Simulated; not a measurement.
# Bands by layer and vacuum level of the (001) face of hcp Tl (6-atom slab)

Aim: the bands that angle-resolved photoemission would see on the (001) face of hcp Tl (6-atom slab), and the vacuum level.

Main program and level: unnamed code; DFT, PBEsol, plane-wave PAW, default files, scalar-relativistic, in the first sound run; inputs show where later runs differ.

**1. The structure**

The structure is hexagonal, space group P6_3/mmc (No. 194). Conventional cell: a = 3.456 Å, b = 3.456 Å, c = 5.525 Å, α = 90.00°, β = 90.00°, γ = 120.00°. Nearest to Tl lie 12 Tl at 3.41 to 3.46 Å.

**2. The crystal that the slab is cut from**

The crystal itself, as given and without relaxation, is the reference for what the surface changes.

The input, input.yaml:

```yaml
crystal:
  lattice:
    - [3.456, 0.0, 0.0]
    - [-1.728, 2.9929837955, 0.0]
    - [0.0, 0.0, 5.525]
  atoms:
    - { symbol: Tl, position: [0.6666666667, 0.3333333333, 0.75] }
    - { symbol: Tl, position: [0.3333333333, 0.6666666667, 0.25] }
kpoints:
  mp_grid: { grid: [12, 12, 8] }
scf:
  occupations: { method: fermi_dirac, width: 0.05 }
  n_extra_bands: 12
hamiltonian:
  xc: pbesol
  pseudopotentials: { kind: paw }
output:
  forces: true
  stress: true
  efg: { contact_densities: true }
  dos:
    projected: true
    de: 0.05
    e_range: [-30, 12]
    nscf_kmesh: { grid: [18, 18, 10] }
```

Started as:

```bash
> dft run input.yaml --threads 2 --pin off --max-ram 6144MiB --backend cpu --events-out ev --progress --plain --runs-dir out
```

Numbers of over 12 decimals in the logs are rounded to 6 here.

Log:

```text
scf.n_extra_bands = 12 over 13 filled bands (N_el = 26.0): the run solves 25 bands
Tl: output.efg is read without spin–orbit coupling, which moves field gradients at and beside such atoms by some per cent and up to a factor of two; PAW files take it under magnetization.noncollinear and magnetization.spin_orbit
Engine: dft, aarch64-unknown-linux-gnu
Pseudopotentials: kind: paw
Pseudopotential: Tl, paw, valence charge 13, recommended cutoff 420 eV (normal), Tl.paw
Functional definition: PBEsol
  exchange = pbesol_x
  correlation = pbesol_c
Crystal: 2 atoms, lattice volume = 57.149 Å³
Basis set: ecut = 420 eV, 1105 PW (Γ), exchange–correlation on 48×48×80 points (8 copies of the dense FFT grid, shifted against one another)
Bands: 25, of which v1, the nominal top of the filled ones, is band 13 counted from 1 (12 counted from 0)
Symmetry: 24 space group operations
Space group: P63/mmc (ITA 194), of the structure as read, at distance tolerance 3.9e-5 Å
k-points: 95 of 1152
Non-local potential: Tl, projectors of the file, l = 0: 2, l = 1: 2, l = 2: 2, l = 3: 1
PAW form: soft (Blöchl's): semilocal exchange-correlation on the pseudo side does not see the compensation charge
PAW frozen core: Tl, regenerated for the run's functional, and the local potential with it (the file was generated under x = pbe(κ = 0.804, μ = 0.219515), c = pbe(β = 0.066725))
PAW one-centre angular grid: Tl, 590 points (default); XC on 64 Gauss nodes
Initial density: superposition of atomic densities (neutral atoms: chi_scale 0, normalization atom), corrected by the library's trained network
Initial wavefunctions: pseudopotential atomic-orbital guess
Functional: x = pbesol(κ = 0.804, μ = 0.123457), c = pbesol(β = 0.046)
SCF iter   1: F=—  HF=-22591.355720 eV  |F-HF|=—  |Δ(HF+E_count)|=         —  Δρ=2.50e-3  dr2=4.07e-3  ethr=1.77e-3  ⟨swp⟩=5.9  Hψ=11874  notcnv=0  defer=116
preconditioner: auto → Kerker (q_TF=auto, 2.393 Å⁻¹)  [metal: Δε(μ)=0.043 eV  Ē_g=19.462 eV  σ=0.050 eV  W_gap=0.21  n_scr=22 (ndim 8)  ℏωp=25.0 eV  f_vac=0.000  D(μ)=0.86/eV (n_scr^D=2)]
SCF iter   2: F=—  HF=-22591.352609 eV  |F-HF|=—  |Δ(HF+E_count)|=   3.11e-3  Δρ=1.13e-3  dr2=1.02e-3  ethr=1.57e-5  ⟨swp⟩=2.9  Hψ=4541  notcnv=0  defer=310
SCF iter   3: F=—  HF=-22591.352227 eV  |F-HF|=—  |Δ(HF+E_count)|=   3.82e-4  Δρ=2.76e-4  dr2=4.46e-5  ethr=3.93e-6  ⟨swp⟩=2.1  Hψ=2944  notcnv=0  defer=310
SCF iter   4: F=—  HF=-22591.352225 eV  |F-HF|=—  |Δ(HF+E_count)|=   2.34e-6  Δρ=7.41e-5  dr2=4.15e-6  ethr=1.71e-7  ⟨swp⟩=2.0  Hψ=3076  notcnv=0  defer=310
SCF iter   5: F=—  HF=-22591.352224 eV  |F-HF|=—  |Δ(HF+E_count)|=   6.96e-7  Δρ=1.78e-5  dr2=1.89e-7  ethr=1.60e-8  ⟨swp⟩=2.0  Hψ=2981  notcnv=0  defer=310
SCF iter   6: F=-22591.352224 eV  HF=-22591.352224 eV  |F-HF|=2.83e-9  |Δ(HF+E_count)|=   1.14e-8  Δρ=6.60e-6  dr2=1.75e-8  ethr=3.85e-10  ⟨swp⟩=9.2  Hψ=10504  notcnv=0
SCF 1 converged in 6 iterations: F = -22591.352224 eV  dr2 = 1.75e-8
  greatest PAW one-centre occupation: 0.962 electrons in one spin orbital (limit 2), on the Tl atom at site 1 (counted from 0), in its partial waves of l = 2
NSCF: frozen V_eff on 222 k-points
SCF converged after 6 iterations
Free energy (F): -22591.352224 eV
Harris-Foulkes:  -22591.352224 eV  (|F-HF|=2.83e-9)
Internal energy: -22591.345296 eV  (E = F + TS)
E sigma→0 (E₀):  -22591.348760 eV
Entropy (-TS):   -0.006928 eV (-3.464 meV/atom)
Fermi energy:    10.254880 eV
--- Per-component energies (eV) ---
  E_band       = 12.620686
  E_kinetic    = 667.231465
  E_local      = -1749.898521  (includes V_loc(G=0)·N_el)
  E_nonlocal   = 638.268769
  E_hartree    = 644.382864
  E_xc         = -457.827890
  E_vxc        = -284.753089  (∫ρ·V_xc dr)
  E_paw        = -20034.768416  (= ΣΔE_a)
  E_vpaw       = -546.990617  (= ΣTr[D̂ρ^β])
  E_aug_tail   = 0.000068  (compensation charges beyond the density's cutoff)
  E_ewald      = -2298.810164
  E_core_change = 0.076530  (= ΣΔE_core)
  E_smearing   = -0.006928  (= −TS)
  E_closure    = 0.000000  (closes the sum)
  Σ components = -22591.352224   (vs F -22591.352224, Δ=0.00e0)
--- Forces (eV/Å), atoms counted from 1 ---
  atom   1  Tl     0.00000000    -0.00000000     0.00000000
  atom   2  Tl     0.00000000     0.00000000     0.00000000
  max |Σ_I F_I| component: 4.63e-18 eV/Å
--- Stress (GPa, compression-positive) ---
        0.097160       0.000000       0.000000
        0.000000       0.097160       0.000000
        0.000000       0.000000      -0.197045
  P = ⅓ Tr σ = -0.0009 GPa (-0.009 kbar)
--- PAW observables at the nuclei: V_zz in 10²¹ V/m², potentials from the cell's mean, atoms counted from 1 ---
  atom   1  Tl V_zz =    -1.393791   η = 0.0000   by run symmetry: allowed
            electrostatic potential = -17135.665513 V   contact ρ = 15264584.348276 e/Å³
  atom   2  Tl V_zz =    -1.393791   η = 0.0000   by run symmetry: allowed
            electrostatic potential = -17135.665513 V   contact ρ = 15264584.348276 e/Å³
--- Band table (eV; the first three rows and the last of 95) ---
  k-point 0: bands = [... 9 lower, -0.8101, 0.1686, 5.1284, 7.3607, 18.2058, 18.2058, 20.2877, 20.2877, ... 8 higher]
  k-point 1: bands = [... 9 lower, -0.8157, 0.2542, 4.4684, 8.1906, 18.2746, 18.2746, 19.9856, 20.2058, ... 8 higher]
  k-point 2: bands = [... 9 lower, -0.8344, 0.5174, 3.4100, 9.7577, 17.8933, 18.4758, 18.4758, 19.9666, ... 8 higher]
  k-point 94: bands = [... 9 lower, -0.7991, 6.1609, 6.1609, 9.2995, 9.2995, 10.4185, 10.4185, 17.8814, ... 8 higher]
```

The job ended after 8.9 s (2 threads of Arm Neoverse V1, shared host; peak memory 0.49 GiB).

This step gave:

| Quantity | Value |
| --- | --- |
| free energy | -22591.3522 eV |
| energy at zero smearing | -22591.3488 eV |
| smearing term TS | 0.006928 eV |
| Fermi energy | 10.25 eV |
| symmetry operations | 24 |
| pressure | -9.09e-4 GPa |
| zero of energy | Fermi level |
| share of occupied states in no projected shell | 0.0015 of the occupied states in the window |
| DOS at the Fermi level | 0.7528 states/eV/cell |

The DOS has structure finer than the step of the table below, so its rows give means over 1 eV, whole bins alone (the curve runs from -13.4 to 11.9 eV). Peaks (eV: height): total -11.6: 28.7, -11.1: 30.1; Tl 5d -11.6: 28.3, -11.1: 30.0; Tl 6p -1.0: 1.22, 1.6: 1.02, 4.4: 1.12, 6.7: 1.18; Tl 6s -11.7: 0.203, -4.2: 1.38, -0.9: 0.229.

Table of DOS by E, zero at the Fermi level; means over each step; values in states/eV/cell:

| E (eV) | total | Tl 5d | Tl 6p | Tl 6s |
| --- | --- | --- | --- | --- |
| -12 | 7.13 | 7.02 | 0.0539 | 0.0488 |
| -11 | 12.9 | 12.8 | 0.0790 | 0.0218 |
| -10 | 0.0855 | 4.2e-4 | 0.0208 | 0.0641 |
| -9 | 0.312 | 0.00564 | 0.127 | 0.179 |
| -8 | 0.446 | 0.0133 | 0.201 | 0.230 |
| -7 | 0.573 | 0.0200 | 0.245 | 0.307 |
| -6 | 0.781 | 0.0280 | 0.266 | 0.485 |
| -5 | 0.874 | 0.0262 | 0.197 | 0.648 |
| -4 | 0.928 | 0.0164 | 0.128 | 0.781 |
| -3 | 0.00804 | 3.5e-5 | 0.00763 | 3.0e-4 |
| -2 | 0.404 | 0.00421 | 0.358 | 0.0383 |
| -1 | 1.13 | 0.0167 | 0.934 | 0.169 |
| 0 | 0.869 | 0.0105 | 0.654 | 0.190 |
| 1 | 1.01 | 0.0124 | 0.780 | 0.191 |
| 2 | 1.02 | 0.0117 | 0.820 | 0.160 |
| 3 | 1.06 | 0.0100 | 0.868 | 0.134 |
| 4 | 1.24 | 0.00918 | 1.05 | 0.103 |
| 5 | 1.28 | 0.00777 | 1.08 | 0.0775 |
| 6 | 1.28 | 0.00540 | 1.06 | 0.0568 |
| 7 | 1.41 | 0.00351 | 1.14 | 0.0369 |
| 8 | 0.967 | 0.00166 | 0.653 | 0.0193 |
| 9 | 1.28 | 9.4e-4 | 0.395 | 0.0108 |
| 10 | 1.63 | 5.9e-4 | 0.315 | 0.00730 |
| 11 | 1.30 | 2.9e-4 | 0.115 | 0.00460 |

Maxima picked by a test of local sharpness, so broad peaks and shoulders can be missing; peaks within 0.45 eV of a curve's cut are left out. Valence peaks, by row:

| photon energy (eV) | binding energy (eV) | height (% of the maximum within 13 eV) | main shell | its share (%) |
| --- | --- | --- | --- | --- |
| 21.2 | 5.6 | 41.37 | Tl 6p | 52.42 |
| 21.2 | 4.3 | 52.06 | Tl 6s | 66.17 |
| 21.2 | 0.95 | 100 | Tl 6p | 92.82 |
| 100 | 11.35 | 100 | Tl 5d | 99.95 |
| 1487 | 11.35 | 100 | Tl 5d | 99.91 |
| 8048 | 11.35 | 100 | Tl 5d | 99.75 |

The spectra weight each projected shell by its atomic cross section (Dirac–Hartree–Slater) and angular factor, for unpolarised light with the analyser at 45° from the beam. Broadening, on top of any smearing of the DOS itself: a Gaussian of 0.3 eV and a Lorentzian of 0.05 eV plus 0.05 times the binding energy (full widths), Fermi edge at 20 K. Curves are cut 10 eV under the photon energy, above any shell that the free atom's threshold puts out of reach, or at the lower edge of the window: 10.2 eV at 21.2 eV, 13.4 eV at 100 eV, 13.4 eV at 1486.7 eV and 13.4 eV at 8047.8 eV. Dipole terms alone, which is rough above 3 keV; no background, satellites or final-state effects.

How the area divides among the shells (%):

| shell | 21.2 eV | 100 eV | 1486.7 eV | 8047.8 eV |
| --- | --- | --- | --- | --- |
| Tl 6s | 30.1 | 0.7 | 1.8 | 5.1 |
| Tl 6p | 69.9 | 0.6 | 0.8 | 2.0 |
| Tl 5d | 0.0 | 98.7 | 97.4 | 92.9 |

Cross sections used, in Mb an electron:

| shell | 21.2 eV | 100 eV | 1486.7 eV | 8047.8 eV |
| --- | --- | --- | --- | --- |
| Tl 6s | 0.21 | 0.013 | 4.1e-4 | 2.2e-5 |
| Tl 6p | 0.60 | 0.0094 | 1.9e-4 | 8.7e-6 |
| Tl 5d | - | 0.28 | 0.0032 | 5.6e-5 |

At the Fermi level the DOS is 0.75 states/eV a cell, and on the broadened curves Tl 6p holds 73 % of the total there.

**3. Relaxing the atoms**

System of this step: Tl. The cell holds 6 atoms: 6 Tl. Cell: a = 3.456 Å, b = 3.456 Å, c = 29.812 Å, α = 90.0°, β = 90.0°, γ = 120.0°. It derives from Tl. How the cell was made: stoichiometric; both faces alike. Regions: L1, 1 atom (1 Tl); L2, 1 atom (1 Tl); L3, 1 atom (1 Tl); rest, 3 atoms (3 Tl). Vacuum lies along c.

The cut or typed positions aren't at rest, and spectra shift with geometry, so the relaxation comes first. 2 atoms are held to stand for the bulk.

The input, input.yaml:

```yaml
crystal:
  lattice:
    - [3.456, 0.0, 0.0]
    - [-1.728, 2.9929837955, 0.0]
    - [0.0, 0.0, 29.8125]
  atoms:
    - { symbol: Tl, position: [0.333333333, 0.666666667, 0.731656184] }
    - { symbol: Tl, position: [0.666666667, 0.333333333, 0.638993711] }
    - { symbol: Tl, position: [0.333333333, 0.666666667, 0.546331237] }
    - { symbol: Tl, position: [0.666666667, 0.333333333, 0.453668763] }
    - { symbol: Tl, position: [0.333333333, 0.666666667, 0.361006289] }
    - { symbol: Tl, position: [0.666666667, 0.333333333, 0.268343816] }
kpoints:
  mp_grid: { grid: [12, 12, 1] }
scf:
  occupations: { method: fermi_dirac, width: 0.05 }
  n_extra_bands: 8
hamiltonian:
  xc: pbesol
  pseudopotentials: { kind: paw }
output:
  forces: true
  write_potential: true
  volumetric_format: []
relax:
  f_tol: 0.03
  max_steps: 45
  constraints: [{ sites: [2, 3] }]
```

Log:

```text
[...]
Crystal: 6 atoms, lattice volume = 308.373 Å³
Basis set: ecut = 420 eV, 5961 PW (Γ), exchange–correlation on 48×48×400 points (8 copies of the dense FFT grid, shifted against one another)
Bands: 47, of which v1, the nominal top of the filled ones, is band 39 counted from 1 (38 counted from 0)
Symmetry: 12 space group operations
[...]
k-points: 19 of 144
[...]
SCF iter   1: F=—  HF=-67773.591690 eV  |F-HF|=—  |Δ(HF+E_count)|=         —  Δρ=2.05e-3  dr2=2.55e-2  ethr=1.77e-3  ⟨swp⟩=7.0  Hψ=3734  notcnv=0  defer=5
[...]
SCF iter   6: F=-67773.583487 eV  HF=-67773.583487 eV  |F-HF|=4.71e-8  |Δ(HF+E_count)|=   8.24e-7  Δρ=4.78e-6  dr2=1.04e-7  ethr=6.67e-9  ⟨swp⟩=8.5  Hψ=7789  notcnv=0
SCF 1 converged in 6 iterations: F = -67773.583487 eV  dr2 = 1.04e-7
[...]
relax step   1: F+E_penalty+E_count = -67773.58348738 eV  Δ(F+E_penalty+E_count) = +0.000e0 eV  max|allowed force component| = 6.240e-2 eV/Å  Δτ_max = 0.0000 Å  (6 SCF iters, dr2 threshold 2.25e-5 eV, accepted)
[...]
iter 1 solved again at ethr=6.41e-6 eV; its pass at ethr=3.10e-3 eV (dr2=5.00e-3 eV) is discarded
[...]
SCF iter   6: F=-67773.586283 eV  HF=-67773.586283 eV  |F-HF|=1.55e-8  |Δ(HF+E_count)|=   1.31e-7  Δρ=1.92e-6  dr2=1.58e-8  ethr=1.28e-10  ⟨swp⟩=7.6  Hψ=7096  notcnv=0
SCF 2 converged in 6 iterations: F = -67773.586283 eV  dr2 = 1.58e-8
relax step   2: F+E_penalty+E_count = -67773.58628280 eV  Δ(F+E_penalty+E_count) = -2.795e-3 eV  max|allowed force component| = 5.146e-3 eV/Å  Δτ_max = 0.0401 Å  (6 SCF iters, accepted)
NSCF: frozen V_eff on 19 k-points
the band table was solved once a step of the walk had ended and its energy, with any forces and stress, was formed, with the checks that follow a solve (4406 applications of the Hamiltonian). They found nothing against the state; the energy, forces and stress were not computed again (output.eigenvalues in the input reference)
WARN: The output density's exchange-correlation potential varies sharply where the density is thin. Do not read a vacuum level from v_tot or v_xc, or from such a field of the output density. On a cell that repeats whose density bears no net charge and no dipole along the vacuum's axis use v_es (v_loc + v_h of the components); under efield.dipole_correction with no amplitude use v_es + v_field, which holds any externa [...]
SCF converged after 6 iterations
Free energy (F): -67773.586283 eV
[...]
Internal energy: -67773.561668 eV  (E = F + TS)
E sigma→0 (E₀):  -67773.573975 eV
Entropy (-TS):   -0.024615 eV (-4.102 meV/atom)
Fermi energy:    4.065189 eV
[...]
--- Forces (eV/Å), atoms counted from 1 ---
  atom   1  Tl    -0.00000000    -0.00000000    -0.00514635
  atom   2  Tl     0.00000000    -0.00000000    -0.00319516
  atom   3  Tl    -0.00000000     0.00000000     0.00453303
  atom   4  Tl     0.00000000    -0.00000000    -0.00453303
  atom   5  Tl     0.00000000     0.00000000     0.00319516
  atom   6  Tl     0.00000000     0.00000000     0.00514635
  max |Σ_I F_I| component: 1.73e-18 eV/Å
--- Band table (eV; the first three rows and the last of 19) ---
  k-point 0: bands = [... 35 lower, -1.6012, 1.6903, 3.1183, 4.9559, 6.6867, 7.4862, 8.2607, 8.5229, ... 4 higher]
  k-point 1: bands = [... 35 lower, -1.5034, 1.8513, 3.2498, 5.0623, 6.7820, 7.5978, 8.3624, 8.6245, ... 4 higher]
  k-point 2: bands = [... 35 lower, -1.2083, 2.3191, 3.6277, 5.3447, 7.0025, 7.9013, 8.2548, 8.5667, ... 4 higher]
  k-point 18: bands = [... 35 lower, -0.0446, 2.8327, 3.2403, 3.3866, 3.3866, 3.9145, 4.1881, 4.1881, ... 4 higher]
--- Relaxed structure (2 steps of the walk, 2 accepted, 0 SCFs on fresh bases) ---
  F+E_penalty+E_count = -67773.58628280 eV   max|allowed force component| = 5.146e-3 eV/Å
  atoms:
    - { symbol: Tl, position: [0.333333, 0.666667, 0.730416] }
    - { symbol: Tl, position: [0.666667, 0.333333, 0.637650] }
    - { symbol: Tl, position: [0.333333, 0.666667, 0.546331237] }
    - { symbol: Tl, position: [0.666667, 0.333333, 0.453668763] }
    - { symbol: Tl, position: [0.333333, 0.666667, 0.362350] }
    - { symbol: Tl, position: [0.666667, 0.333333, 0.269584] }
```

Wall time 14 s (2 threads); peak memory 0.67 GiB; 27 s of CPU time.

Step by step:

| step | energy less that of the first step (eV) | largest force component (eV/Å) |
| --- | --- | --- |
| 1 | 0.0000 | 0.0624 |
| 2 | -0.0028 | 0.0051 |

Forces are held to the 12 operations that the run works with; a distortion that breaks them can't arise in this run.

The atoms that moved most (Å):

| atom | dx | dy | dz | length |
| --- | --- | --- | --- | --- |
| Tl2 | 0.000 | 0.000 | -0.040 | 0.040 |
| Tl5 | 0.000 | 0.000 | 0.040 | 0.040 |
| Tl6 | 0.000 | 0.000 | 0.037 | 0.037 |
| Tl1 | 0.000 | 0.000 | -0.037 | 0.037 |

Final coordinates:

```xyz
6
Lattice="3.4560 0.0000 0.0000 -1.7280 2.9930 0.0000 0.0000 0.0000 29.8125" Properties=species:S:1:pos:R:3
Tl    0.0000    1.9953   21.7755
Tl    1.7280    0.9977   19.0099
Tl    0.0000    1.9953   16.2875
Tl    1.7280    0.9977   13.5250
Tl    0.0000    1.9953   10.8026
Tl    1.7280    0.9977    8.0370
```

This step gave:

```yaml
free_energy: -67773.5863 eV
energy_at_zero_smearing: -67773.5740 eV
smearing_term_ts: 0.02461 eV
fermi_energy: 4.065 eV
symmetry_operations: 12
work_function_upper_face: 3.739 eV
work_function_lower_face: 3.739 eV
```

The relaxation ends 0.5 meV an atom lower, with a largest force component of 0.0051 eV/Å on the free atoms.

(Part 1 of 4 ends here.)

[Logs are printed without paths, hosts, clocks, repeated set-up lines and the standing remarks that a program may print on its own settings, such as how far it seeks lower states.]

[Hosts, paths, dates, database ids (printed as entryN), source tags and the programs' standing remarks are cut or masked in the printed files.]

[Maps of the electrostatic potential energy from the program leave out the sawtooth potential of an applied field or a dipole correction, so their vacuum need not be flat; work functions include it.]
